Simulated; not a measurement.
# Screened interactions in WO3 (Pm-3m)

How strongly is the local Coulomb interaction screened in WO3 (Pm-3m)?

Calculated with an electronic-structure code; non-magnetic LDA, then constrained RPA, plane waves, PAW.

Most raw output is cut from this account.

**1. Starting point**

It takes space group Pm-3m (No. 221, cubic). Conventional cell: a = 3.806 Å, b = 3.806 Å, c = 3.806 Å, α = 90.00°, β = 90.00°, γ = 90.00°. Nearest to W lie 6 O at 1.90 Å. O has 2 W at 1.90 Å nearest. Farther neighbours and most contacts between anions are not listed.

The cell and positions are those that the Materials Project relaxed with its own functionals (PBE, PBE+U or r2SCAN), kept fixed. The program's search for lower electronic states was switched off, so nothing shows that the state found is the lowest. Spin-orbit coupling is left out unless a step names it. The default PAW set here is soft_2. Its files were made with PBE.

**2. LDA bands and orbital weights**

This step: DFT, LDA, plane waves, PAW.

Contents of input.yaml:

```yaml
crystal:
  lattice:
    - [0.0, -3.80620475, 0.0]
    - [0.0, 0.0, 3.80620475]
    - [-3.80620475, 0.0, 0.0]
  atoms:
    - { symbol: W, position: [0.0, 0.0, 0.0] }
    - { symbol: O, position: [0.0, 0.0, 0.5] }
    - { symbol: O, position: [0.0, 0.5, 0.0] }
    - { symbol: O, position: [0.5, 0.0, 0.0] }
kpoints:
  mp_grid: { grid: [6, 6, 6] }
  band_path:
    path:
      - [[0.0, 0.0, 0.0], [0.0, 0.5, 0.0], [0.5, 0.5, 0.0], [0.0, 0.0, 0.0], [0.5, 0.5, 0.5], [0.0, 0.5, 0.0]]
      - [[0.5, 0.5, 0.5], [0.5, 0.5, 0.0]]
    npoints: 10
hamiltonian:
  xc: lda
scf:
  occupations: { method: gaussian, width: 0.08 }
  n_extra_bands: 19
  max_iter: 150
  lower_state_search: "off"
output:
  eigenvalues: true
  fatbands: true
  write_density: true
  write_potential: true
  elf: true
  volumetric_format: npy
```

Run with:

```bash
dft run input.yaml --threads 4 --pin off --max-ram 9216MiB --backend cpu --events-out ev --progress --plain --runs-dir out
```

The job ended after 1.1 s (4 threads of Intel Xeon Platinum 8559C (Emerald Rapids), shared host; peak memory 0.41 GiB; 3.8 s of CPU time).

Numbers from this step:

| Item | Value |
| --- | --- |
| filled bands | 16 |
| gap | 0.5205 eV |
| valence top at | R |
| conduction bottom at | Γ |
| least direct gap | 1.571 eV |

The gap is indirect, with the least direct gap 1.05 eV higher.

The electronic bands at the labelled points (eV, zero at the Fermi level):

| point | band 13 | band 14 | band 15 | band 16 | band 17 | band 18 | band 19 | band 20 |
| --- | --- | --- | --- | --- | --- | --- | --- | --- |
| Γ | -1.45 | -1.32 | -1.32 | -1.32 | 0.26 | 0.26 | 0.26 | 5.37 |
| halfway | -2.37 | -1.61 | -1.35 | -1.35 | 0.28 | 2.29 | 2.29 | 5.38 |
| X | -2.77 | -1.76 | -1.34 | -1.34 | 0.31 | 3.79 | 3.79 | 5.39 |
| halfway | -2.30 | -2.29 | -1.95 | -0.85 | 2.31 | 3.80 | 4.30 | 6.52 |
| M | -2.50 | -2.21 | -2.21 | -0.28 | 3.81 | 3.81 | 5.15 | 6.83 |
| halfway | -2.20 | -2.04 | -1.97 | -1.02 | 2.22 | 2.38 | 3.15 | 6.33 |
| Γ | -1.45 | -1.32 | -1.32 | -1.32 | 0.26 | 0.26 | 0.26 | 5.37 |
| halfway | -4.26 | -1.18 | -1.18 | -0.89 | 2.96 | 3.26 | 3.26 | 8.59 |
| R | -5.72 | -0.27 | -0.27 | -0.27 | 5.18 | 5.18 | 5.18 | 8.44 |
| halfway | -4.26 | -1.08 | -1.07 | -0.74 | 3.17 | 4.24 | 4.40 | 9.00 |
| X | -2.77 | -1.76 | -1.34 | -1.34 | 0.31 | 3.79 | 3.79 | 5.39 |
| jump to R | -5.72 | -0.27 | -0.27 | -0.27 | 5.18 | 5.18 | 5.18 | 8.44 |
| halfway | -5.05 | -0.89 | -0.89 | -0.27 | 4.33 | 4.33 | 5.16 | 9.13 |
| M | -2.50 | -2.21 | -2.21 | -0.28 | 3.81 | 3.81 | 5.15 | 6.83 |

Of the projections kept (W 5d, O 2p), the largest for each band there; the rest of the weight can lie on other orbitals:

```
point    band 13    band 14    band 15    band 16    band 17    band 18    band 19    band 20
    Γ  O 2p 0.99  O 2p 0.98  O 2p 0.98  O 2p 0.98  W 5d 1.00  W 5d 1.00  W 5d 1.00  W 5d 0.67
    X  O 2p 0.97  O 2p 0.99  O 2p 0.99  O 2p 0.99  W 5d 1.00  W 5d 0.57  W 5d 0.57  W 5d 0.69
    M  O 2p 0.95  O 2p 0.98  O 2p 0.98  O 2p 1.00  W 5d 0.58  W 5d 0.58  W 5d 0.48  W 5d 0.60
    Γ  O 2p 0.99  O 2p 0.98  O 2p 0.98  O 2p 0.98  W 5d 1.00  W 5d 1.00  W 5d 1.00  W 5d 0.67
    R  O 2p 0.58  O 2p 1.00  O 2p 1.00  O 2p 1.00  W 5d 0.53  W 5d 0.53  W 5d 0.53          -
    X  O 2p 0.97  O 2p 0.99  O 2p 0.99  O 2p 0.99  W 5d 1.00  W 5d 0.57  W 5d 0.57  W 5d 0.69
```

Valence density in the ac plane at fractional y = 0.000, with atoms of W and O within 0.2 Å of it. It is the smooth field of the valence electrons, not physical close to the nuclei.

Ten even steps from '_' (0.0 e/Å³) to '@' (7.3 e/Å³), each cell a mean:
```
****==....--**%%**::..::++##
**++::..__..--==::..__..--++
::::..________..________..::
....______________________..
--::..__________________..::
##++::__________________::**
@@##::________________..==%%
%%**::__________________--**
==--..__________________..--
....______________________..
::..____________________....
++==..____..::::::..__..::==
##**==....--**##++::..::++**
++##++::..==%%@@##--..::****
```
Columns run along a (3.8 Å), rows up along c (3.8 Å). Atoms in or near the plane, at fractional coordinates: W at (0.00, 0.00), O at (0.00, 0.50), O at (0.50, 0.00).

Electrostatic potential energy in the ac plane at fractional y = 0.000, with atoms of W and O within 0.2 Å of it. With pseudopotentials it is smooth inside the atoms' cores, unlike the true potential.

Ten even steps from '_' (-62 eV) to '@' (13 eV), each cell a mean:
```
____::++##++--::--**##==..__
....==**%%##++++**%%%%**--..
==++**%%@@@@@@%%@@@@%%##**==
####%%@@@@@@@@@@@@@@@@%%%%##
++**%%@@@@@@@@@@@@@@@@@@%%**
::==##@@@@@@@@@@@@@@@@@@**--
..--**@@@@@@@@@@@@@@@@%%++::
::--**@@@@@@@@@@@@@@@@@@++--
==++%%@@@@@@@@@@@@@@@@@@##++
####%%@@@@@@@@@@@@@@@@@@%%##
++++##%%@@@@@@@@@@@@@@%%**++
::::++##%%%%****##%%%%**==::
____::++##++----==**##++..__
____::++##==::..::++##==..__
```
Columns run along a (3.8 Å; values clipped at the 3rd and 97th percentile), rows up along c (3.8 Å). Atoms in or near the plane, at fractional coordinates: W at (0.00, 0.00), O at (0.00, 0.50), O at (0.50, 0.00).

**3. Constrained RPA: W t2g, bands c1 to c3, 4×4×4 mesh, medium accuracy**

Constrained RPA screens the interaction with every transition except those inside the target bands, which a later many-body model would treat itself.

This step: constrained RPA on LDA, plane waves, PAW.

input.yaml, the sections that differ from step 2:

```yaml
kpoints:
  mp_grid: { grid: [6, 6, 6] }
output:
  crpa:
    kmesh: [4, 4, 4]
    target_bands: [c1, c3]
    projections: [{ species: W, l: d, shell: 5, orbitals: [dxz, dyz, dxy] }]
  local_orbitals:
    kmesh: [8, 8, 8]
    orbitals: [{ species: W, l: d, shell: 5, orbitals: [dxz, dyz, dxy] }]
    window: { bands: [c1, c3] }
    seedname: lo
# crystal, hamiltonian, scf: as in step 2
```

It took 11 s on 4 threads; peak memory 0.56 GiB.

This step gave:

```yaml
u: 2.027 eV
u_prime_inter_orbital: 1.448 eV
j: 0.2578 eV
bare_v: 11.01 eV
bare_j: 0.3624 eV
stated_bound_on_u: 0.002004 eV
u_over_bare_v: 0.1841
electrons_in_the_window: 0
head_of_the_constrained_inverse_dielectric_matrix: 0.05868
least_eigenvalue_of_the_projection_s_overlap: 0.4826
target_functions: 3
bands_in_the_sums: 38
r_m_s_miss_of_the_model_bands: 0.005136 eV
width_of_the_target_bands: 4.923 eV
weight_of_the_projected_orbitals_in_the_window: 0.6413
```

On the W t2g shell, screening brings the on-site interaction from 11.0 eV down to U = 2.03 eV.

Kanamori averages over each shell's functions. Crpa shells, by row:

```
site  element  shell  orbitals  U (eV)  U' (eV)  J (eV)  bare V (eV)  bare V' (eV)  bare J (eV)  bound on U (eV)
   1        W     5D         3   2.027    1.448  0.2578        11.01         10.06       0.3624         0.002004
```

Density-density elements U_iijj, eV. U matrix, by row:

| orbital | W1 dxz | W1 dyz | W1 dxy |
| --- | --- | --- | --- |
| W1 dxz | 2.027 | 1.448 | 1.448 |
| W1 dyz | 1.448 | 2.027 | 1.448 |
| W1 dxy | 1.448 | 1.448 | 2.027 |

Exchange elements U_ijji, eV. J matrix, by row:

| orbital | W1 dxz | W1 dyz | W1 dxy |
| --- | --- | --- | --- |
| W1 dxz | - | 0.258 | 0.258 |
| W1 dyz | 0.258 | - | 0.258 |
| W1 dxy | 0.258 | 0.258 | - |

Projected local orbitals of the target window. The electronic bands at the labelled points (eV, zero at the Fermi level; # counts the bands kept):

```
    point    #1    #2    #3
        Γ  0.26  0.26  0.26
  halfway  0.28  2.29  2.29
        X  0.31  3.79  3.79
  halfway  2.31  3.80  4.30
        M  3.81  3.81  5.15
  halfway  2.22  2.38  3.15
        Γ  0.26  0.26  0.26
  halfway  2.96  3.26  3.26
        R  5.18  5.18  5.18
  halfway  3.17  4.24  4.40
        X  0.31  3.79  3.79
jump to R  5.18  5.18  5.18
  halfway  4.33  4.33  5.16
        M  3.81  3.81  5.15
```

The same for Kohn-Sham, solved directly:

```
point    #1    #2    #3
    Γ  0.26  0.26  0.26
    X  0.31  3.79  3.79
    M  3.81  3.81  5.15
    Γ  0.26  0.26  0.26
    R  5.18  5.18  5.18
    X  0.31  3.79  3.79
    R  5.18  5.18  5.18
    M  3.81  3.81  5.15
```

Onsite levels, by row:

```
orbital  level less Fermi level (eV)
 W1 dxz                        3.264
 W1 dyz                        3.264
 W1 dxy                        3.264
```

Largest distinct elements between sites. Hoppings, by row:

```
  from      to     cell  distance (Å)   t (eV)
W1 dyz  W1 dyz   0 -1 0         3.806  -0.5483
W1 dyz  W1 dyz  -1 -1 0         5.383  -0.1239
W1 dxy  W1 dxz  -1 -1 0         5.383   -0.023
W1 dxy  W1 dxy    1 0 2         8.511  -0.0223
W1 dxz  W1 dxz    0 2 0         7.612   0.0149
W1 dyz  W1 dyz   2 -2 0         10.77  -0.0123
W1 dyz  W1 dyz   0 0 -1         3.806  -0.0067
W1 dxy  W1 dxy    0 0 3         11.42  -0.0044
W1 dxz  W1 dxz  0 -2 -3         13.72  -0.0043
W1 dxy  W1 dxy    1 0 3         12.04  -0.0036
W1 dxz  W1 dxz  0 -3 -3         16.15  -0.0029
W1 dxy  W1 dxy   2 0 -4         17.02  -0.0012
```

**4. Constrained RPA: W t2g + anion p, bands v9 to c3, 4×4×4 mesh, medium accuracy**

input.yaml, the sections that differ from step 3:

```yaml
output:
  crpa:
    kmesh: [4, 4, 4]
    target_bands: [v9, c3]
    projections:
      - { species: W, l: d, shell: 5, orbitals: [dxz, dyz, dxy] }
      - { species: O, l: p, shell: 2 }
  local_orbitals:
    kmesh: [8, 8, 8]
    orbitals:
      - { species: W, l: d, shell: 5, orbitals: [dxz, dyz, dxy] }
      - { species: O, l: p, shell: 2 }
    window: { bands: [v9, c3] }
    seedname: lo
# crystal, kpoints, hamiltonian, scf: as in step 3
```

The job ended after 45 s (4 threads; peak memory 0.65 GiB; 2.5 min of CPU time).

This step gave:

| Quantity | Value |
| --- | --- |
| U | 6.700 eV |
| U prime (inter-orbital) | 5.691 eV |
| J | 0.5064 eV |
| bare V | 14.60 eV |
| bare J | 0.6476 eV |
| stated bound on U | 0.008177 eV |
| U over bare V | 0.4591 |
| electrons in the window | 18 |
| head of the constrained inverse dielectric matrix | 0.3555 |
| least eigenvalue of the projection's overlap | 0.5505 |
| target functions | 12 |
| bands in the sums | 38 |
| r.m.s. miss of the model bands | 5.59e-4 eV |
| width of the target bands | 12.62 eV |
| weight of the projected orbitals in the window | 0.9680 |

On the W t2g shell, screening brings the on-site interaction from 14.6 eV down to U = 6.70 eV.

Kanamori averages over each shell's functions. Crpa shells, by row:

| site | element | shell | orbitals | U (eV) | U' (eV) | J (eV) | bare V (eV) | bare V' (eV) | bare J (eV) | bound on U (eV) |
| --- | --- | --- | --- | --- | --- | --- | --- | --- | --- | --- |
| 1 | W | 5D | 3 | 6.7 | 5.691 | 0.5064 | 14.6 | 13.32 | 0.6476 | 0.008177 |
| 2 | O | 2P | 3 | 8.435 | 6.863 | 0.7079 | 19.37 | 17.35 | 0.8979 | 0.01335 |
| 3 | O | 2P | 3 | 8.435 | 6.863 | 0.7079 | 19.37 | 17.35 | 0.8979 | 0.01335 |
| 4 | O | 2P | 3 | 8.435 | 6.863 | 0.7079 | 19.37 | 17.35 | 0.8979 | 0.01335 |

Density-density elements U_iijj, eV. U matrix, by row:

```csv
orbital,W1 dxz,W1 dyz,W1 dxy,O2 pz,O2 px,O2 py,O3 pz,O3 px,O3 py,O4 pz,O4 px,O4 py
W1 dxz,6.7,5.691,5.691,3.203,3.529,3.124,3.529,3.203,3.124,2.812,2.812,3.075
W1 dyz,5.691,6.7,5.691,2.812,3.075,2.812,3.529,3.124,3.203,3.203,3.124,3.529
W1 dxy,5.691,5.691,6.7,3.124,3.529,3.203,3.075,2.812,2.812,3.124,3.203,3.529
O2 pz,3.203,2.812,3.124,8.982,6.611,7.368,2.199,2.283,2.166,2.084,2.166,2.116
O2 px,3.529,3.075,3.529,6.611,7.341,6.611,2.2,2.199,2.116,2.116,2.199,2.2
O2 py,3.124,2.812,3.203,7.368,6.611,8.982,2.116,2.166,2.084,2.166,2.283,2.199
O3 pz,3.529,3.529,3.075,2.199,2.2,2.116,7.341,6.611,6.611,2.199,2.116,2.2
O3 px,3.203,3.124,2.812,2.283,2.199,2.166,6.611,8.982,7.368,2.166,2.084,2.116
O3 py,3.124,3.203,2.812,2.166,2.116,2.084,6.611,7.368,8.982,2.283,2.166,2.199
O4 pz,2.812,3.203,3.124,2.084,2.116,2.166,2.199,2.166,2.283,8.982,7.368,6.611
O4 px,2.812,3.124,3.203,2.166,2.199,2.283,2.116,2.084,2.166,7.368,8.982,6.611
O4 py,3.075,3.529,3.529,2.116,2.2,2.199,2.2,2.116,2.199,6.611,6.611,7.341
```

Exchange elements U_ijji, eV. J matrix, by row:

```
orbital  W1 dxz  W1 dyz  W1 dxy  O2 pz  O2 px  O2 py  O3 pz  O3 px  O3 py  O4 pz  O4 px  O4 py
 W1 dxz       -   0.506   0.506  0.072   0.13  0.013   0.13  0.072  0.013  0.009  0.009  0.038
 W1 dyz   0.506       -   0.506  0.009  0.038  0.009   0.13  0.013  0.072  0.072  0.013   0.13
 W1 dxy   0.506   0.506       -  0.013   0.13  0.072  0.038  0.009  0.009  0.013  0.072   0.13
  O2 pz   0.072   0.009   0.013      -  0.657   0.81  0.005   0.01  0.003  0.001  0.003  0.001
  O2 px    0.13   0.038    0.13  0.657      -  0.657  0.008  0.005  0.001  0.001  0.005  0.008
  O2 py   0.013   0.009   0.072   0.81  0.657      -  0.001  0.003  0.001  0.003   0.01  0.005
  O3 pz    0.13    0.13   0.038  0.005  0.008  0.001      -  0.657  0.657  0.005  0.001  0.008
  O3 px   0.072   0.013   0.009   0.01  0.005  0.003  0.657      -   0.81  0.003  0.001  0.001
  O3 py   0.013   0.072   0.009  0.003  0.001  0.001  0.657   0.81      -   0.01  0.003  0.005
  O4 pz   0.009   0.072   0.013  0.001  0.001  0.003  0.005  0.003   0.01      -   0.81  0.657
  O4 px   0.009   0.013   0.072  0.003  0.005   0.01  0.001  0.001  0.003   0.81      -  0.657
  O4 py   0.038    0.13    0.13  0.001  0.008  0.005  0.008  0.001  0.005  0.657  0.657      -
```

Projected local orbitals of the target window. The electronic bands at the labelled points (eV, zero at the Fermi level; v1 is the highest filled band, c1 the lowest empty one):

```csv
point,v4,v3,v2,v1,c1,c2,c3
Γ,-1.45,-1.32,-1.32,-1.32,0.26,0.26,0.26
halfway,-2.37,-1.61,-1.35,-1.35,0.28,2.29,2.29
X,-2.77,-1.76,-1.34,-1.34,0.31,3.79,3.79
halfway,-2.30,-2.29,-1.95,-0.85,2.31,3.80,4.30
M,-2.50,-2.21,-2.21,-0.28,3.81,3.81,5.15
halfway,-2.20,-2.04,-1.97,-1.02,2.22,2.38,3.15
Γ,-1.45,-1.32,-1.32,-1.32,0.26,0.26,0.26
halfway,-4.26,-1.18,-1.18,-0.89,2.96,3.26,3.26
R,-5.72,-0.27,-0.27,-0.27,5.18,5.18,5.18
halfway,-4.26,-1.08,-1.07,-0.74,3.17,4.24,4.40
X,-2.77,-1.76,-1.34,-1.34,0.31,3.79,3.79
jump to R,-5.72,-0.27,-0.27,-0.27,5.18,5.18,5.18
halfway,-5.05,-0.89,-0.89,-0.27,4.33,4.33,5.16
M,-2.50,-2.21,-2.21,-0.28,3.81,3.81,5.15
```

The same for Kohn-Sham, solved directly:

```
point     v4     v3     v2     v1    c1    c2    c3
    Γ  -1.45  -1.32  -1.32  -1.32  0.26  0.26  0.26
    X  -2.77  -1.76  -1.34  -1.34  0.31  3.79  3.79
    M  -2.50  -2.21  -2.21  -0.28  3.81  3.81  5.15
    Γ  -1.45  -1.32  -1.32  -1.32  0.26  0.26  0.26
    R  -5.72  -0.27  -0.27  -0.27  5.18  5.18  5.18
    X  -2.77  -1.76  -1.34  -1.34  0.31  3.79  3.79
    R  -5.72  -0.27  -0.27  -0.27  5.18  5.18  5.18
    M  -2.50  -2.21  -2.21  -0.28  3.81  3.81  5.15
```

Onsite levels, by row:

```
orbital  level less Fermi level (eV)
 W1 dxz                       0.4503
 W1 dyz                       0.4503
 W1 dxy                       0.4503
  O2 pz                       -1.377
  O2 px                       -4.997
  O2 py                       -1.377
  O3 pz                       -4.997
  O3 px                       -1.377
  O3 py                       -1.377
  O4 pz                       -1.377
  O4 px                       -1.377
  O4 py                       -4.997
```

Largest distinct elements between sites. Hoppings, by row:

| from | to | cell | distance (Å) | t (eV) |
| --- | --- | --- | --- | --- |
| W1 dxy | O4 px | 0 0 0 | 1.903 | 1.861 |
| O2 px | O2 px | 0 0 1 | 3.806 | 1.186 |
| O4 pz | O4 pz | -1 0 0 | 3.806 | -0.3438 |
| O2 px | O4 px | -1 0 1 | 2.691 | 0.1788 |
| O3 py | O4 pz | 0 1 0 | 2.691 | -0.1184 |
| O4 px | O3 px | 1 -1 0 | 2.691 | -0.1145 |
| O4 py | O3 pz | 0 0 0 | 2.691 | -0.069 |
| O2 px | O2 px | 0 0 -2 | 7.612 | 0.0595 |
| O2 py | O2 py | 1 0 0 | 3.806 | 0.0494 |
| W1 dyz | O3 py | 0 -2 0 | 5.709 | -0.0329 |
| W1 dxz | W1 dxz | 0 -1 1 | 5.383 | -0.0314 |
| W1 dyz | W1 dyz | 0 0 -1 | 3.806 | -0.0286 |

**5. The windows together**

Times are wall times on 4 threads of Intel Xeon Platinum 8559C (Emerald Rapids), shared host, good to a factor of about two.

```csv
target,bands,functions,width (eV),bare V (eV),U (eV),U′ (eV),J (eV),U/V,time
W t2g,c1–c3,3,4.92,11.01,2.03,1.45,0.26,0.18,11 s
W t2g + anion p,v9–c3,12,12.62,14.60,6.70,5.69,0.51,0.46,45 s
```

**6. Results**

| Property | Result |
| --- | --- |
| W t2g | U 2.03 eV, U′ 1.45 eV, J 0.26 eV, bare V 11.0 eV |
| W t2g + anion p | U 6.70 eV, U′ 5.69 eV, J 0.51 eV, bare V 14.6 eV |
| method | constrained RPA on non-magnetic LDA, 4×4×4 mesh, static; search for lower states off |

**Reading.** For W t2g, screening cuts the on-site interaction from 11.01 eV to 2.03 eV (18 %), while J goes only from 0.36 eV to 0.26 eV: the monopole is screened far more than the multipoles. U − 2J differs from U′ by +0.06 eV, so the Kanamori relation holds well. U is 0.41 times the width of the target bands. With the window W t2g + anion p U becomes 6.70 eV and the bare V 14.60 eV, so U/V goes from 0.18 to 0.46. The window W t2g is empty, so it holds no transition to leave out and its U is the fully screened RPA value. The parent state is non-magnetic and the interaction static (zero frequency); U depends on the window and the orbitals, so it belongs to this model alone. Spin-orbit coupling, which is strong for atoms this heavy, is left out. A window that holds the anion p bands defines a model with explicit ligands; its U belongs to that model and is not the U of DFT+U.

[Paths, hosts, dates, memory and timing lines, banners, echoed tables and standing remarks are left out of the program output.]

[Logs are printed without paths, hosts, clocks, repeated set-up lines and the standing remarks that a program may print on its own settings, such as how far it seeks lower states.]

[Runs of the session that timed out or met a known fault of the program may be left out.]

[Hosts, paths, dates, database ids (printed as entryN), source tags and the programs' standing remarks are cut or masked in the printed files.]
